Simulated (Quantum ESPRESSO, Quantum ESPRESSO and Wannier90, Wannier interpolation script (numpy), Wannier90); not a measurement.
## Fe4N: cost and accuracy of the Hall conductivities

Cheaper and tighter settings are run for Fe4N. Which results move, and what do they cost?

Main program and level: Quantum ESPRESSO and Wannier90; PBE, plane waves, spinors with spin–orbit coupling; Wannier interpolation.

**1. The structure**

Symmetry: Pm-3m, No. 221, cubic system. Conventional cell: a = 3.674 Å, b = 3.674 Å, c = 3.674 Å, α = 90.00°, β = 90.00°, γ = 90.00°. Fe has 2 N at 1.84 Å nearest. Nearest to Fe lie 12 Fe at 2.60 Å. Nearest to N lie 6 Fe at 1.84 Å. Farther neighbours and most contacts between anions are not listed.

The cell is taken from the Materials Project. The cell comes from a database of computed structures and need not be a phase that has been made.

**2. SCF on spinors, Quantum ESPRESSO**

Without spin–orbit coupling the anomalous Hall conductivity of a collinear magnet vanishes, so the run uses two-component states. It also sets the energy scale for the windows of the Wannier step. With the coupling on, the direction of the moments lowers the symmetry and decides which components may be finite.

Starting order: parallel moments, majority spin along (0.00, 0.00, 1.00).

Contents of scf.in:

```
&control
  calculation = 'scf', prefix = 'w', outdir = './tmp', pseudo_dir = './pseudo'
/
&system
  ibrav = 0, nat = 5, ntyp = 2
  ecutwfc = 68
  occupations = 'smearing', smearing = 'fd', degauss = 0.003675
  nbnd = 115
  noncolin = .true., lspinorb = .true.
  starting_magnetization(1) = 0.262, angle1(1) = 0.0000, angle2(1) = 0.0000
/
&electrons
  conv_thr = 1e-09, mixing_beta = 0.4, mixing_mode = 'plain', electron_maxstep = 100
/
CELL_PARAMETERS angstrom
 3.67367300 0.00000000 0.00000000
 0.00000000 3.67367300 0.00000000
 0.00000000 0.00000000 3.67367300
ATOMIC_SPECIES
 Fe 1.0 Fe.upf
 N 1.0 N.upf
ATOMIC_POSITIONS crystal
 Fe 0.00000000 0.50000000 0.50000000
 Fe 0.50000000 0.50000000 0.00000000
 Fe 0.50000000 0.00000000 0.50000000
 Fe 0.00000000 0.00000000 0.00000000
 N 0.50000000 0.50000000 0.50000000
K_POINTS automatic
 5 5 5 0 0 0
```

Run with:

```
$ OMP_NUM_THREADS=1 mpirun -n 4 pw.x -nk 4 -in scf.in > scf.out
```

Log:

```text
[excerpt: banner, timings and solver notes left out]
Program PWSCF v.7.5 starts
     bravais-lattice index     =            0
     lattice parameter (alat)  =       6.9422  a.u.
     unit-cell volume          =     334.5785 (a.u.)^3
     number of atoms/cell      =            5
     number of atomic types    =            2
     number of electrons       =        69.00
     number of Kohn-Sham states=          115
[...]
Called by *egterg:
     Called by h_psi:
                                        0.00s GPU  (     286 calls)
     General routines
     Parallel routines
=------------------------------------------------------------------------------=
   JOB DONE.
=------------------------------------------------------------------------------=
=------------------------------------------------------------------------------=
   JOB DONE.
=------------------------------------------------------------------------------=
[key lines of the parts left out:]
total magnetization       =     0.00    -0.00     9.05 Bohr mag/cell
!    total energy              =   -1023.19655484 Ry
the Fermi energy is    19.1362 ev
convergence has been achieved in  19 iterations
```

Run time: 1.9 min. Hardware: 4 MPI ranks of Arm Neoverse V2, shared host; 7.7 min of CPU time.

Numbers from this step:

```
Fermi energy           : 19.14 eV
magnetization          : 0, 0, 9.05 μB
absolute magnetization : 9.45 μB
```

The run ends ferromagnetic, in the typed pattern.

**3. States on the Wannier mesh**

This interface needs every point of a uniform mesh, without symmetry, and many empty states for the outer window.

Contents of nscf.in:

```
&control
  calculation = 'nscf', prefix = 'w', outdir = './tmp', pseudo_dir = './pseudo', verbosity = 'low'
/
&system
  ibrav = 0, nat = 5, ntyp = 2
  ecutwfc = 68
  occupations = 'smearing', smearing = 'fd', degauss = 0.003675
  nbnd = 194
  noncolin = .true., lspinorb = .true.
  starting_magnetization(1) = 0.262, angle1(1) = 0.0000, angle2(1) = 0.0000
  nosym = .true., noinv = .true.
/
&electrons
  conv_thr = 1e-09, mixing_beta = 0.4, mixing_mode = 'plain', electron_maxstep = 100, diago_full_acc = .true.
/
CELL_PARAMETERS angstrom
 3.67367300 0.00000000 0.00000000
 0.00000000 3.67367300 0.00000000
 0.00000000 0.00000000 3.67367300
ATOMIC_SPECIES
 Fe 1.0 Fe.upf
 N 1.0 N.upf
ATOMIC_POSITIONS crystal
 Fe 0.00000000 0.50000000 0.50000000
 Fe 0.50000000 0.50000000 0.00000000
 Fe 0.50000000 0.00000000 0.50000000
 Fe 0.00000000 0.00000000 0.00000000
 N 0.50000000 0.50000000 0.50000000
K_POINTS crystal
27
 0.0000000000 0.0000000000 0.0000000000 0.03703704
 0.0000000000 0.0000000000 0.3333333333 0.03703704
 0.0000000000 0.0000000000 0.6666666667 0.03703704
 ... (the rest of the uniform mesh)
```

Run with:

```
$ OMP_NUM_THREADS=1 mpirun -n 4 pw.x -nk 4 -in nscf.in > nscf.out
```

Log:

```text
[excerpt: banner, timings and solver notes left out]
[banner, memory and clock lines left out]
     bravais-lattice index     =            0
     lattice parameter (alat)  =       6.9422  a.u.
     unit-cell volume          =     334.5785 (a.u.)^3
     number of atoms/cell      =            5
     number of atomic types    =            2
     number of electrons       =        69.00
     number of Kohn-Sham states=          194
     kinetic-energy cutoff     =      68.0000  Ry
     charge density cutoff     =     272.0000  Ry
[...]
61.7555  62.0533  62.5204  62.5551  62.9691  63.0098  63.8491  64.2999
    66.0460  66.0541  66.0675  66.3940  66.4734  66.4820  68.9136  68.9285
    69.3953  69.4104  69.5393  69.5669  70.1637  70.2995  70.3243  70.4579
    71.2005  71.2019  71.7001  71.7013  72.6192  72.9558  72.9577  73.0034
    73.2762  73.8395
     the Fermi energy is    19.0868 ev
     (compare with:    19.1362 eV, computed in scf)
     XML data file, pseudopotentials, collected wavefunctions
                                        0.00s GPU  (     265 calls)
                                        0.00s GPU  (     265 calls)
```

Elapsed: 2.8 min, on 4 MPI ranks.

**4. Overlaps, projections and spin matrices**

Overlaps between neighbouring points give spreads and the position operator; the spin matrices serve the spin current.

Contents of pw2wan.in:

```
&inputpp
  outdir = './tmp', prefix = 'w', seedname = 'w'
  write_mmn = .true., write_amn = .true., write_spn = .true., spn_formatted = .true.
/
```

Run with:

```
$ OMP_NUM_THREADS=1 mpirun -n 4 pw2wannier90.x -in pw2wan.in > pw2wannier90.out
```

Log:

```text
[excerpt: banner, timings and solver notes left out]
[banner, memory and clock lines left out]
     Reading nscf_save data
     ./tmp/w.save/
     IMPORTANT: XC functional enforced from input :
     Exchange-correlation= PBE
                           (   1   4   3   4   0   0   0)
     Any further DFT definition will be discarded
     Please, verify this is what you really want
     Reading collected, re-writing distributed wavefunctions
      Spin CASE ( non-collinear )
  Wannier mode is: standalone
  -----------------
  *** Reading nnkp
  -----------------
[...]
0.000000    0.500000    0.500000  1  1  1    1.000000
[... cut ...]
  *** Compute  A projections
  Number of local k points =       27
  AMN calculated
  ---------------
  *** Compute  M
  ---------------
  Number of local k points =       27
  MMN calculated
  ------------------
  *** Compute  Spin
  ------------------
  Number of local k points =       27
  SPIN calculated
  *** Orbital terms are not computed
  *** SHC terms are not computed
  ----------------
  *** Write bands
  ----------------
  *** Plot info is not printed
  *** Parity info is not printed
  ------------
  *** Stop pp
  ------------
     Internal routines:
     Internal routines:
```

Wall time 28 s (4 MPI ranks).

**5. Subspace and localisation**

Wannier90 first disentangles the subspace, then fixes the gauge.

Contents of w.win:

```
num_wann = 80
num_bands = 162
exclude_bands = 1-32
dis_win_max = 71.97
dis_froz_max = 21.14
dis_num_iter = 200
dis_conv_tol = 1e-7
dis_mix_ratio = 0.8
num_iter = 200
conv_tol = 1e-6
conv_window = 4
num_print_cycles = 50
guiding_centres = true
spinors = true
spn_formatted = true
write_u_matrices = true
begin projections
f=0.000000,0.500000,0.500000:s;p;d
f=0.500000,0.500000,0.000000:s;p;d
f=0.500000,0.000000,0.500000:s;p;d
f=0.000000,0.000000,0.000000:s;p;d
f=0.500000,0.500000,0.500000:s;p
end projections
begin unit_cell_cart
ang
 3.67367300 0.00000000 0.00000000
 0.00000000 3.67367300 0.00000000
 0.00000000 0.00000000 3.67367300
end unit_cell_cart
begin atoms_frac
Fe 0.00000000 0.50000000 0.50000000
Fe 0.50000000 0.50000000 0.00000000
Fe 0.50000000 0.00000000 0.50000000
Fe 0.00000000 0.00000000 0.00000000
N 0.50000000 0.50000000 0.50000000
end atoms_frac
mp_grid = 3 3 3
begin kpoints
 0.0000000000 0.0000000000 0.0000000000
 0.0000000000 0.0000000000 0.3333333333
 0.0000000000 0.0000000000 0.6666666667
 ... (the rest of the uniform mesh)
end kpoints
```

Run with:

```
$ OMP_NUM_THREADS=1 mpirun -n 4 wannier90.x w > wannier90.out
```

Log:

```text
[excerpt: banners, tables of k-points and intermediate centres left out]
                                    SYSTEM
                                    ------
                              Lattice Vectors (Ang)
                    a_1     3.673673   0.000000   0.000000
                    a_2     0.000000   3.673673   0.000000
                    a_3     0.000000   0.000000   3.673673
                   Unit Cell Volume:      49.57943  (Ang^3)
                        Reciprocal-Space Vectors (Ang^-1)
                    b_1     1.710328   0.000000   0.000000
[...]
 All done: wannier90 exiting
```

This step gave:

* gauge-invariant spread: 39.40 Å²
* diagonal spread: 6.08e-4 Å²
* off-diagonal spread: 10.67 Å²
* total spread: 50.07 Å²

Interpolated by postw90 (geninterp) along a path through the zone, the model misses the run's bands near the Fermi energy by 24 meV r.m.s. (351 meV at most).

[end of part 1 of 4]

[Logs and program files are shortened in this print: banners, set-up blocks, solver, clock and traceback lines can be left out without a mark of their own.]

[Logs are printed without paths, hosts, clocks, repeated set-up lines and the standing remarks that a program may print on its own settings, such as how far it seeks lower states.]

[Hosts, paths, dates, database ids (printed as entryN), source tags and the programs' standing remarks are cut or masked in the printed files.]

[Where a cell is said to come from a database of computed structures, the database is the Materials Project.]

[Lattice constants of own cells that a recipe calls measured were typed without a cited source.]
